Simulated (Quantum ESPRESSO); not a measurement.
# Monolayer SrPb2N2: surface electronic structure, part 6 of 10

How far below the vacuum do the levels of monolayer SrPb2N2 lie, and where along the normal do they sit?

Quantum ESPRESSO 7.5; DFT, PBEsol, plane waves, ultrasoft GBRV pseudopotentials, scalar-relativistic (the session's first sound run).

So far. Step 2 (The crystal that the slab is cut from): At this level the gap is 0.32 eV on the k-mesh of the self-consistent run, which can miss the band edges.

**7. Bands by layer (continued)**

Peaks of A(k,E) at the labelled points: for each region the eleven nearest the zero at most, each over 6 % of that point's highest, and the highest may be left out; weight and spread sum the levels within three half widths or 0.3 eV, so near peaks share levels. Peaks of the spectral function, the first 40 of 73 rows:

```tsv
point	weight on	E (eV)	A (1/eV)	weight near the peak	rms spread of levels (eV)
K	total	-3.34	2.303	1	0
K	total	-2.7	2.426	1	0
K	total	-1.96	4.422	2	0
K	total	-0.74	4.336	2	0
K	total	2.7	2.733	2	0.138
K	total	2.96	2.78	2	0.138
K	total	3.82	4.391	2	0
K	total	5.42	4.393	2	0
K	top	-3.34	1.083	0.473	0
K	top	-2.7	1.131	0.472	0
K	top	-1.96	1.752	0.787	0
K	top	-0.74	1.94	0.897	0
K	top	2.7	1.283	0.951	0.138
K	top	2.96	1.323	0.951	0.138
K	top	3.82	1.882	0.857	0
K	top	5.42	1.408	0.637	0
K	middle	-3.34	0.136	0.055	0
K	middle	-2.7	0.164	0.056	0
K	middle	-1.96	0.918	0.426	0
K	middle	-0.74	0.455	0.206	0
K	middle	2.7	0.167	0.097	0.133
K	middle	3.82	0.625	0.285	0
K	middle	5.42	1.574	0.725	0
Γ	total	-1.38	2.633	1	0
Γ	total	-0.92	4.784	2	0
Γ	total	-0.34	5.014	3	0.14
Γ	total	1.62	2.333	1	0
Γ	total	2.22	2.321	1	0
Γ	total	4.24	2.549	1	0
Γ	total	4.72	4.536	2	0.004
Γ	total	5.68	2.898	3	0.172
Γ	top	-1.38	0.876	0.306	0
Γ	top	-0.92	2.038	0.857	0
Γ	top	-0.34	2.328	1.367	0.137
Γ	top	1.62	1.079	0.466	0
Γ	top	2.22	1.069	0.465	0
Γ	top	4.24	0.443	0.158	0
Γ	top	4.72	1.046	0.466	0.004
Γ	top	5.68	0.714	0.633	0.18
Γ	middle	-1.4	0.888	0.387	0
```

States with weight above 0.08 nearest the zero at K of the zone, within the window kept, -6.8 to 5.9 eV (levels that the program groups as degenerate share a row):

```tsv
E (eV)	weight, total	weight, top	weight, middle
-3.34	1.00	0.47	0.06
-2.71	1.00	0.47	0.06
-1.96	2.00	0.79	0.43
-0.75	2.00	0.90	0.21
2.69	1.00	0.47	0.06
2.97	1.00	0.48	0.04
3.83	2.00	0.86	0.28
5.42	2.00	0.64	0.72
```

States with weight above 0.08 nearest the zero at Γ of the zone, within the window kept, -6.8 to 5.9 eV (levels that the program groups as degenerate share a row):

```tsv
E (eV)	weight, total	weight, top	weight, middle
-1.40	1.00	0.31	0.39
-0.92	2.00	0.86	0.28
-0.35	2.00	0.95	0.11
-0.05	1.00	0.42	0.16
1.62	1.00	0.47	0.06
2.22	1.00	0.47	0.06
4.22	1.00	0.16	0.04
4.72	1.00	0.20	0.46
4.73	1.00	0.27	0.02
5.67	1.00	0.27	0.07
```

States with weight above 0.08 nearest the zero at M of the zone, within the window kept, -6.8 to 5.9 eV (levels that the program groups as degenerate share a row):

```tsv
E (eV)	weight, total	weight, top	weight, middle
-3.08	1.00	0.42	0.15
-2.52	1.00	0.43	0.13
-1.70	1.00	0.46	0.09
-1.29	1.00	0.40	0.20
-1.16	1.00	0.47	0.06
-0.34	1.00	0.46	0.08
1.90	1.00	0.44	0.11
2.20	1.00	0.43	0.14
3.35	1.00	0.25	0.49
5.20	1.00	0.48	0.04
```

**8. With spin–orbit coupling: self-consistent run**

This step: DFT, PBEsol, plane waves, norm-conserving PseudoDojo pseudopotentials, with spin-orbit coupling (Quantum ESPRESSO 7.5).

Spin–orbit coupling splits and shifts levels of heavy atoms, so the bands are solved again with spinors.

The input, scf.in:

```
&control
  calculation = 'scf'
  prefix = 'pes'
  outdir = './tmp'
  pseudo_dir = './pp'
  tprnfor = .true.
/
&system
  ibrav = 0
  nat = 5
  ntyp = 3
  ecutwfc = 84.0
  ecutrho = 336.0
  occupations = 'smearing'
  nbnd = 64
  smearing = 'fd'
  degauss = 0.00147
  noncolin = .true.
  lspinorb = .true.
/
&electrons
  conv_thr = 3e-08
  mixing_beta = 0.3
  electron_maxstep = 120
  mixing_mode = 'local-TF'
/
ATOMIC_SPECIES
Pb 207.2000 Pb.upf
N 14.0070 N.upf
Sr 87.6200 Sr.upf
CELL_PARAMETERS angstrom
 3.504228780 0.000000000 0.000000000
 -1.752114390 3.034751150 0.000000000
 0.000000000 0.000000000 20.807360460
ATOMIC_POSITIONS crystal
Pb 0.333333330 0.666666670 0.638475230
N 0.666666670 0.333333330 0.577171420
Sr 0.000000000 0.000000000 0.500000000
N 0.333333330 0.666666670 0.422828580
Pb 0.666666670 0.333333330 0.361524770
K_POINTS automatic
12 12 1 0 0 0
```

The run is started by

```
$ OMP_NUM_THREADS=1 mpirun -n 4 pw.x -nk 4 -in scf.in > scf.out
```

Log:

```text
[banner, memory and clock lines left out]
Program PWSCF v.7.5 starts

          URL

     Message from routine setup:
     using ibrav=0 with symmetry is DISCOURAGED, use correct ibrav instead

     G-vector sticks info

     bravais-lattice index     =            0
     lattice parameter (alat)  =       6.6220  a.u.
     unit-cell volume          =    1493.2383 (a.u.)^3
     number of atoms/cell      =            5
     number of atomic types    =            3
     number of electrons       =        48.00
     number of Kohn-Sham states=           64
     kinetic-energy cutoff     =      84.0000  Ry
     charge density cutoff     =     336.0000  Ry
     scf convergence threshold =      3.0E-08
     mixing beta               =       0.3000
     number of iterations used =            8  local-TF  mixing
     Exchange-correlation= PBESOL
                           (   1   4  10   8   0   0   0)
     Non magnetic calculation with spin-orbit

     celldm(1)=   6.622033  celldm(2)=   0.000000  celldm(3)=   0.000000
     celldm(4)=   0.000000  celldm(5)=   0.000000  celldm(6)=   0.000000

     crystal axes: (cart. coord. in units of alat)
               a(1) = (   1.000000   0.000000   0.000000 )
               a(2) = (  -0.500000   0.866025   0.000000 )
               a(3) = (   0.000000   0.000000   5.937786 )

     reciprocal axes: (cart. coord. in units 2 pi/alat)
               b(1) = (  1.000000  0.577350 -0.000000 )
               b(2) = (  0.000000  1.154701  0.000000 )
               b(3) = (  0.000000 -0.000000  0.168413 )

     PseudoPot. # 1 for Pb read from file:
     ./pp/Pb.upf
     Pseudo is Norm-conserving + core correction, Zval = 14.0
     Generated using ONCVPSP code by D. R. Hamann
     Using radial grid of 1760 points, 10 beta functions with:
                l(1) =   0
                l(2) =   0
                l(3) =   1
                l(4) =   1
                l(5) =   1
                l(6) =   1
                l(7) =   2
                l(8) =   2
                l(9) =   2
               l(10) =   2

     PseudoPot. # 2 for N  read from file:
     ./pp/N.upf
     Pseudo is Norm-conserving + core correction, Zval =  5.0
     Generated using ONCVPSP code by D. R. Hamann
     Using radial grid of 1070 points,  6 beta functions with:
                l(1) =   0
                l(2) =   0
                l(3) =   1
                l(4) =   1
                l(5) =   1
                l(6) =   1

     PseudoPot. # 3 for Sr read from file:
     ./pp/Sr.upf
     Pseudo is Norm-conserving + core correction, Zval = 10.0
     Generated using ONCVPSP code by D. R. Hamann
     Using radial grid of 1834 points, 10 beta functions with:
                l(1) =   0
                l(2) =   0
                l(3) =   1
                l(4) =   1
                l(5) =   1
                l(6) =   1
                l(7) =   2
                l(8) =   2
                l(9) =   2
               l(10) =   2

     atomic species   valence    mass     pseudopotential
     Pb               14.00   207.20000     Pb( 1.00)
     N                 5.00    14.00700     N ( 1.00)
     Sr               10.00    87.62000     Sr( 1.00)

     12 Sym. Ops., with inversion, found

   Cartesian axes

     site n.     atom                  positions (alat units)
         1        Pb     tau(   1) = (  -0.0000000   0.5773503   3.7911293  )
         2        N      tau(   2) = (   0.5000000   0.2886751   3.4271204  )
         3        Sr     tau(   3) = (   0.0000000   0.0000000   2.9688930  )
         4        N      tau(   4) = (  -0.0000000   0.5773503   2.5106656  )
         5        Pb     tau(   5) = (   0.5000000   0.2886751   2.1466567  )

     number of k points=    19  Fermi-Dirac smearing, width (Ry)=  0.0015
                       cart. coord. in units 2pi/alat
        k(    1) = (   0.0000000   0.0000000   0.0000000), wk =   0.0069444
        k(    2) = (   0.0000000   0.0962250   0.0000000), wk =   0.0416667
        k(    3) = (   0.0000000   0.1924501   0.0000000), wk =   0.0416667
        k(    4) = (   0.0000000   0.2886751   0.0000000), wk =   0.0416667
        k(    5) = (   0.0000000   0.3849002   0.0000000), wk =   0.0416667
        k(    6) = (   0.0000000   0.4811252   0.0000000), wk =   0.0416667
        k(    7) = (   0.0000000  -0.5773503   0.0000000), wk =   0.0208333
        k(    8) = (   0.0833333   0.1443376   0.0000000), wk =   0.0416667
        k(    9) = (   0.0833333   0.2405626   0.0000000), wk =   0.0833333
        k(   10) = (   0.0833333   0.3367877   0.0000000), wk =   0.0833333
        k(   11) = (   0.0833333   0.4330127   0.0000000), wk =   0.0833333
        k(   12) = (   0.0833333   0.5292377   0.0000000), wk =   0.0833333
        k(   13) = (   0.1666667   0.2886751   0.0000000), wk =   0.0416667
        k(   14) = (   0.1666667   0.3849002   0.0000000), wk =   0.0833333
        k(   15) = (   0.1666667   0.4811252   0.0000000), wk =   0.0833333
        k(   16) = (   0.1666667   0.5773503   0.0000000), wk =   0.0416667
        k(   17) = (   0.2500000   0.4330127   0.0000000), wk =   0.0416667
        k(   18) = (   0.2500000   0.5292377   0.0000000), wk =   0.0833333
        k(   19) = (   0.3333333   0.5773503   0.0000000), wk =   0.0138889

     Dense  grid:   155539 G-vectors     FFT dimensions: (  40,  40, 240)

     Initial potential from superposition of free atoms

     starting charge      47.9876, renormalised to      48.0000

     negative rho (up, down):  1.882E-05 0.000E+00
     Starting wfcs are   62 randomized atomic wfcs +    2 random wfcs

     per-process dynamical memory:   430.8 Mb

     Self-consistent Calculation

     iteration #  1     ecut=    84.00 Ry     beta= 0.30
     Davidson diagonalization with overlap
     ethr =  1.00E-02,  avg # of iterations =  6.2

     negative rho (up, down):  1.729E-08 0.000E+00

     total energy              =    -390.39884630 Ry
     estimated scf accuracy    <       2.72005596 Ry

     iteration #  2     ecut=    84.00 Ry     beta= 0.30
     Davidson diagonalization with overlap
     ethr =  5.67E-03,  avg # of iterations =  1.0

     total energy              =    -390.21231723 Ry
     estimated scf accuracy    <       1.16470604 Ry

     iteration #  3     ecut=    84.00 Ry     beta= 0.30
     Davidson diagonalization with overlap
     ethr =  2.43E-03,  avg # of iterations =  2.0

     total energy              =    -390.28269066 Ry
     estimated scf accuracy    <       0.23369782 Ry

     iteration #  4     ecut=    84.00 Ry     beta= 0.30
     Davidson diagonalization with overlap
[...]
ethr =  4.53E-05,  avg # of iterations =  5.5

     total energy              =    -390.28700592 Ry
     estimated scf accuracy    <       0.02613812 Ry

     iteration #  7     ecut=    84.00 Ry     beta= 0.30
     Davidson diagonalization with overlap
     ethr =  4.53E-05,  avg # of iterations =  3.4

     total energy              =    -390.28584880 Ry
     estimated scf accuracy    <       0.01101264 Ry

     iteration #  8     ecut=    84.00 Ry     beta= 0.30
     Davidson diagonalization with overlap
     ethr =  2.29E-05,  avg # of iterations =  7.5

     negative rho (up, down):  4.130E-03 0.000E+00

     total energy              =    -390.28428396 Ry
     estimated scf accuracy    <       0.00661419 Ry

     iteration #  9     ecut=    84.00 Ry     beta= 0.30
     Davidson diagonalization with overlap
     ethr =  1.38E-05,  avg # of iterations =  5.2

     negative rho (up, down):  5.480E-03 0.000E+00

     total energy              =    -390.28576629 Ry
     estimated scf accuracy    <       0.00275048 Ry

     iteration # 10     ecut=    84.00 Ry     beta= 0.30
     Davidson diagonalization with overlap
     ethr =  5.73E-06,  avg # of iterations =  4.4

     negative rho (up, down):  3.296E-03 0.000E+00

     total energy              =    -390.28543175 Ry
     estimated scf accuracy    <       0.00397030 Ry

     iteration # 11     ecut=    84.00 Ry     beta= 0.30
     Davidson diagonalization with overlap
     ethr =  5.73E-06,  avg # of iterations =  4.1

     negative rho (up, down):  1.290E-03 0.000E+00

     total energy              =    -390.28573274 Ry
     estimated scf accuracy    <       0.00030033 Ry

     iteration # 12     ecut=    84.00 Ry     beta= 0.30
     Davidson diagonalization with overlap
     ethr =  6.26E-07,  avg # of iterations =  5.8

     negative rho (up, down):  1.692E-04 0.000E+00

     total energy              =    -390.28569827 Ry
     estimated scf accuracy    <       0.00029188 Ry

     iteration # 13     ecut=    84.00 Ry     beta= 0.30
     Davidson diagonalization with overlap
     ethr =  6.08E-07,  avg # of iterations =  7.0

     negative rho (up, down):  7.432E-07 0.000E+00

     total energy              =    -390.28571367 Ry
     estimated scf accuracy    <       0.00002477 Ry

     iteration # 14     ecut=    84.00 Ry     beta= 0.30
     Davidson diagonalization with overlap
     ethr =  5.16E-08,  avg # of iterations =  3.1

     negative rho (up, down):  5.075E-05 0.000E+00

     total energy              =    -390.28572192 Ry
     estimated scf accuracy    <       0.00000261 Ry

     iteration # 15     ecut=    84.00 Ry     beta= 0.30
     Davidson diagonalization with overlap
     ethr =  5.44E-09,  avg # of iterations =  4.5

     negative rho (up, down):  4.863E-05 0.000E+00

     total energy              =    -390.28572263 Ry
     estimated scf accuracy    <       0.00000030 Ry

     iteration # 16     ecut=    84.00 Ry     beta= 0.30
     Davidson diagonalization with overlap
     ethr =  6.34E-10,  avg # of iterations =  4.2

     negative rho (up, down):  5.521E-06 0.000E+00

     total energy              =    -390.28572264 Ry
     estimated scf accuracy    <       0.00000010 Ry

     iteration # 17     ecut=    84.00 Ry     beta= 0.30
     Davidson diagonalization with overlap
     ethr =  2.12E-10,  avg # of iterations =  4.0

     End of self-consistent calculation

          k = 0.0000 0.0000 0.0000 ( 19459 PWs)   bands (ev):

   -31.3462 -31.3462 -15.3821 -15.3821 -15.3814 -15.3814 -15.3111 -15.3111
   -15.3089 -15.3089 -14.6068 -14.6068 -13.3144 -13.3144 -12.8873 -12.8873
   -12.8769 -12.8769 -12.8268 -12.8268 -12.8119 -12.8119 -12.7335 -12.7335
   -12.7042 -12.7042 -12.6130 -12.6130 -11.9646 -11.9646 -10.7299 -10.7299
    -5.2215  -5.2215  -4.9531  -4.9531   0.3525   0.3525   0.7867   0.7867
     0.8419   0.8419   1.2971   1.2971   1.4377   1.4377   1.7346   1.7346
     3.3108   3.3108   3.9382   3.9382   6.2193   6.2193   6.5669   6.5669
     6.6251   6.6251   7.4310   7.4311   7.8120   7.8120   7.8276   7.8276

          k = 0.0000 0.0962 0.0000 ( 19461 PWs)   bands (ev):

   -31.3372 -31.3372 -15.3824 -15.3824 -15.3817 -15.3817 -15.3180 -15.3180
   -15.3058 -15.3058 -14.5728 -14.5728 -13.3882 -13.3882 -12.9057 -12.9057
   -12.8811 -12.8811 -12.8288 -12.8288 -12.7958 -12.7958 -12.7506 -12.7506
   -12.7061 -12.7061 -12.6916 -12.6916 -11.7616 -11.7616 -10.6990 -10.6990
    -5.1589  -5.1589  -4.9550  -4.9550   0.3490   0.3490   0.5534   0.5534
     0.7812   0.7812   1.0689   1.0689   1.3101   1.3101   1.7587   1.7587
     3.7419   3.7419   4.0544   4.0544   6.3228   6.3228   6.6101   6.6102
     6.6835   6.6835   7.3803   7.3807   7.6775   7.6776   7.9192   7.9201

          k = 0.0000 0.1925 0.0000 ( 19455 PWs)   bands (ev):

[...]
k = 0.0000 0.2887 0.0000 ( 19405 PWs)   bands (ev):

[...]
k = 0.0000 0.3849 0.0000 ( 19407 PWs)   bands (ev):

[...]
k = 0.0000 0.4811 0.0000 ( 19412 PWs)   bands (ev):

[...]
k = 0.0000-0.5774 0.0000 ( 19450 PWs)   bands (ev):

[...]
k = 0.0833 0.1443 0.0000 ( 19423 PWs)   bands (ev):

[...]
k = 0.0833 0.2406 0.0000 ( 19413 PWs)   bands (ev):

[...]
k = 0.0833 0.3368 0.0000 ( 19426 PWs)   bands (ev):

[...]
k = 0.0833 0.4330 0.0000 ( 19399 PWs)   bands (ev):

[...]
k = 0.0833 0.5292 0.0000 ( 19420 PWs)   bands (ev):

[...]
k = 0.1667 0.2887 0.0000 ( 19445 PWs)   bands (ev):

[...]
k = 0.1667 0.3849 0.0000 ( 19436 PWs)   bands (ev):

[...]
k = 0.1667 0.4811 0.0000 ( 19397 PWs)   bands (ev):

[...]
k = 0.1667 0.5774 0.0000 ( 19362 PWs)   bands (ev):

[...]
k = 0.2500 0.4330 0.0000 ( 19400 PWs)   bands (ev):

[...]
k = 0.2500 0.5292 0.0000 ( 19376 PWs)   bands (ev):

[...]
k = 0.3333 0.5774 0.0000 ( 19410 PWs)   bands (ev):

   -31.1922 -31.1922 -15.4482 -15.4482 -15.3978 -15.3978 -15.3068 -15.3068
   -15.2979 -15.2979 -14.6015 -14.6015 -13.7744 -13.7744 -13.2852 -13.2852
   -13.0077 -13.0077 -12.9828 -12.9828 -12.7450 -12.7450 -12.7147 -12.7147
   -12.6798 -12.6798 -12.6646 -12.6646  -9.6204  -9.6204  -9.5740  -9.5740
    -5.0873  -5.0873  -5.0760  -5.0760  -1.7060  -1.7060  -0.8978  -0.8978
    -0.3963  -0.3963  -0.0936  -0.0936   1.0579   1.0579   1.0866   1.0866
     4.3146   4.3146   4.8851   4.8851   5.2136   5.2136   5.9109   5.9109
     7.1653   7.1653   7.2038   7.2038   8.1970   8.1970   8.2436   8.2437

     the Fermi energy is     2.4092 ev

!    total energy              =    -390.28572263 Ry
     estimated scf accuracy    <          7.4E-09 Ry
     smearing contrib. (-TS)   =      -0.00000000 Ry
     internal energy E=F+TS    =    -390.28572263 Ry

     The total energy is F=E-TS. E is the sum of the following terms:
     one-electron contribution =   -1898.10688357 Ry
     hartree contribution      =     967.03662486 Ry
     xc contribution           =    -107.59245823 Ry
     ewald contribution        =     648.37699431 Ry

     convergence has been achieved in  17 iterations

     Forces acting on atoms (cartesian axes, Ry/au):

     atom    1 type  1   force =     0.00000000    0.00000000    0.00855542
     atom    2 type  2   force =    -0.00000000   -0.00000000   -0.00561373
     atom    3 type  3   force =     0.00000000    0.00000000    0.00000000
     atom    4 type  2   force =    -0.00000000   -0.00000000    0.00561373
     atom    5 type  1   force =     0.00000000    0.00000000   -0.00855542

     Total force =     0.014471     Total SCF correction =     0.000441

     XML data file, charge density, pseudopotentials, collected wavefunctions

                                        0.00s GPU  (     531 calls)
```

Wall time 7.7 min (4 MPI ranks of Arm Neoverse V1, shared host).

Numbers from this step:

| Property | Result |
| --- | --- |
| free energy | -5310.1078 eV |
| Fermi energy | 2.409 eV |
| gap on the k-mesh | 1.552 eV |

**9. With spin–orbit coupling: planar potential**

pp.x writes the bare plus Hartree potential and average.x takes its planar mean, whose flat part in the vacuum is the vacuum level.

The input, pp.in:

```
&inputpp
  prefix = 'pes'
  outdir = './tmp'
  filplot = 'v.dat'
  plot_num = 11
/
```

The input, average.in:

```
1
v.dat
1.0
400
3
3.779
```

The run is started by

```
$ OMP_NUM_THREADS=1 pp.x -in pp.in > pp.out
$ OMP_NUM_THREADS=1 average.x < average.in > average.out
```

Log:

```text
[banner, memory and clock lines left out]
Program POST-PROC v.7.5 starts

          URL

     ./tmp/pes.save/

     IMPORTANT: XC functional enforced from input :
     Exchange-correlation= PBESOL
                           (   1   4  10   8   0   0   0)
     Any further DFT definition will be discarded
     Please, verify this is what you really want

     G-vector sticks info

     Calling punch_plot, plot_num =  11
     Writing data to file  v.dat
     Message from routine chdens:
     namelist plot not found or invalid, exiting
```

It took 2 s on 1 MPI rank.

Numbers from this step:

- ionisation potential, upper face: 4.879 eV
- upper vacuum level less the lowest empty level (Kohn–Sham affinity): 3.327 eV
- ionisation potential, lower face: 4.879 eV

From the valence-band maximum. Table of planar mean, electrostatic potential by z:

```tsv
z (Å)	planar mean, electrostatic potential (eV)
0.0	4.88
0.5	4.88
1.0	4.88
1.5	4.88
2.0	4.88
2.5	4.88
3.0	4.88
3.5	4.88
4.0	4.87
4.5	4.86
5.0	4.81
5.5	4.61
6.0	3.86
6.5	1.07
7.0	-6.67
7.5	-12.6
8.0	-7.96
8.5	-4.27
9.0	-3.25
9.5	-1.04
10.0	-12.0
10.5	-21.1
11.0	-5.94
11.5	-0.623
12.0	-4.60
12.5	-4.48
13.0	-10.7
13.5	-11.4
14.0	-3.25
14.5	2.59
15.0	4.26
15.5	4.71
16.0	4.83
16.5	4.87
17.0	4.88
17.5	4.88
18.0	4.88
18.5	4.88
19.0	4.88
19.5	4.88
20.0	4.88
20.5	4.88
```

(Part 6 of 10 ends here.)

[Logs are printed without paths, hosts, clocks, repeated set-up lines and the standing remarks that a program may print on its own settings, such as how far it seeks lower states.]

[Hosts, paths, dates, database ids (printed as entryN), source tags and the programs' standing remarks are cut or masked in the printed files.]

[Maps of the electrostatic potential energy from the unnamed code leave out the sawtooth potential of an applied field or a dipole correction, so their vacuum need not be flat; work functions include it.]
